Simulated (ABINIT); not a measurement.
A series of runs on WS2 (Tungstenite).

```xyz
6
Lattice="3.1532 0.0000 0.0000 -1.5766 2.7308 0.0000 0.0000 0.0000 12.3230" Properties=species:S:1:pos:R:3 pbc="T T T"
W     0.0000    1.8205    3.0808
W     1.5766    0.9103    9.2423
S     0.0000    1.8205    7.6711
S     1.5766    0.9103    1.5096
S     0.0000    1.8205   10.8134
S     1.5766    0.9103    4.6519
```

The cell and positions come from the Crystallography Open Database and are kept as given unless a step says otherwise. Spin-orbit coupling is left out unless a run names it.

Binding of the lowest exciton below the direct gap on several meshes. The term is the screened Coulomb energy of one cell of the mesh. Program: ABINIT 10.8.3.

| run | mesh cell's Coulomb term (eV) | binding (eV) |
| --- | --- | --- |
| 15×15×4 | 0.0514 | 0.053 |
| 12×12×4 | 0.05965 | 0.059 |
| 9×9×4 | 0.07226 | 0.066 |
| 6×6×2 | 0.1193 | 0.113 |
| 3×3×1 | 0.2386 | 0.249 |

Q: Fit the values against the mesh cell's Coulomb term by a straight line and predict the withheld run, 9×9×2 (mesh cell's Coulomb term = 0.09104). How good is the prediction?

Least squares: the means are x = 0.1082 and y = 0.108 eV; Σ(x − x̄)(y − ȳ) = 0.0254 and Σ(x − x̄)² = 0.024, so the slope is 1.058.

binding: -0.007 +1.0582 x eV, with an r.m.s. residual of 0.005 eV. It predicts 0.090 eV; the run gave 0.091 eV, a miss of +0.001 eV, 1 % of the range of the series. The prediction is good.

The binding follows the mesh's own term while the mesh is too coarse to resolve the exciton, and levels off only beyond that, so no converged binding can be read from this line.

Limits: not at the basis limit; no spin-orbit coupling; coarse k mesh.

Wall times in the study that this comes from, which may hold more runs than are used here (ABINIT, PBE, WS2, 6 atoms, cutoff 31 Ha), on shared hosts:

| run | k-mesh | bands | empty bands | screening cutoff | hardware | wall time |
| --- | --- | --- | --- | --- | --- | --- |
| SCF | 6×6×2 | – | – | – | 4 MPI ranks of Arm Neoverse V1 | 43 s |
| states at fixed density | 3×3×1 | 166 | – | – | 3 MPI ranks of Arm Neoverse V1 | 53 s |
| BSE | 3×3×1 | 28 | 2 | 3 Ha | 4 MPI ranks of Arm Neoverse V1 | 4.4 s |
| states at fixed density | 6×6×2 | 38 | – | – | 4 MPI ranks of Arm Neoverse V1 | 24 s |
| BSE | 6×6×2 | 28 | 2 | 3 Ha | 4 MPI ranks of Arm Neoverse V1 | 11 s |
| states at fixed density | 9×9×2 | 38 | – | – | 4 MPI ranks of Arm Neoverse V1 | 35 s |
| BSE | 9×9×2 | 28 | 2 | 3 Ha | 4 MPI ranks of Arm Neoverse V1 | 24 s |
| states at fixed density | 9×9×4 | 38 | – | – | 4 MPI ranks of Arm Neoverse V1 | 50 s |
| BSE | 9×9×4 | 28 | 2 | 3 Ha | 4 MPI ranks of Arm Neoverse V1 | 68 s |
| states at fixed density | 12×12×4 | 38 | – | – | 4 MPI ranks of Arm Neoverse V1 | 80 s |
| BSE | 12×12×4 | 28 | 2 | 3 Ha | 4 MPI ranks of Arm Neoverse V1 | 3.5 min |
| states at fixed density | 15×15×4 | 38 | – | – | 4 MPI ranks of Arm Neoverse V1 | 1.9 min |
| BSE | 15×15×4 | 28 | 2 | 3 Ha | 4 MPI ranks of Arm Neoverse V1 | 9.1 min |

Each time is that of one step. Some steps read the files of earlier runs, which need not all be listed here.

[Paths, hosts, dates, memory and timing lines, banners, echoed tables and standing remarks are left out of the program output.]

[Logs are printed without paths, hosts, clocks, repeated set-up lines and the standing remarks that a program may print on its own settings, such as how far it seeks lower states.]

[Runs of the session that timed out or met a known fault of the program may be left out.]

[Hosts, paths, dates, database ids (printed as entryN), source tags and the programs' standing remarks are cut or masked in the printed files.]

[G0W0 gaps are taken among the corrected bands and points alone; a level outside them can change the order at an edge.]

[Where the unnamed code stands beside ABINIT at settings called matched, ABINIT's density can come from a denser mesh and the files from another edition; pairs whose starting gaps differed by over 0.03 eV were left out, so agreement reads better than it is.]
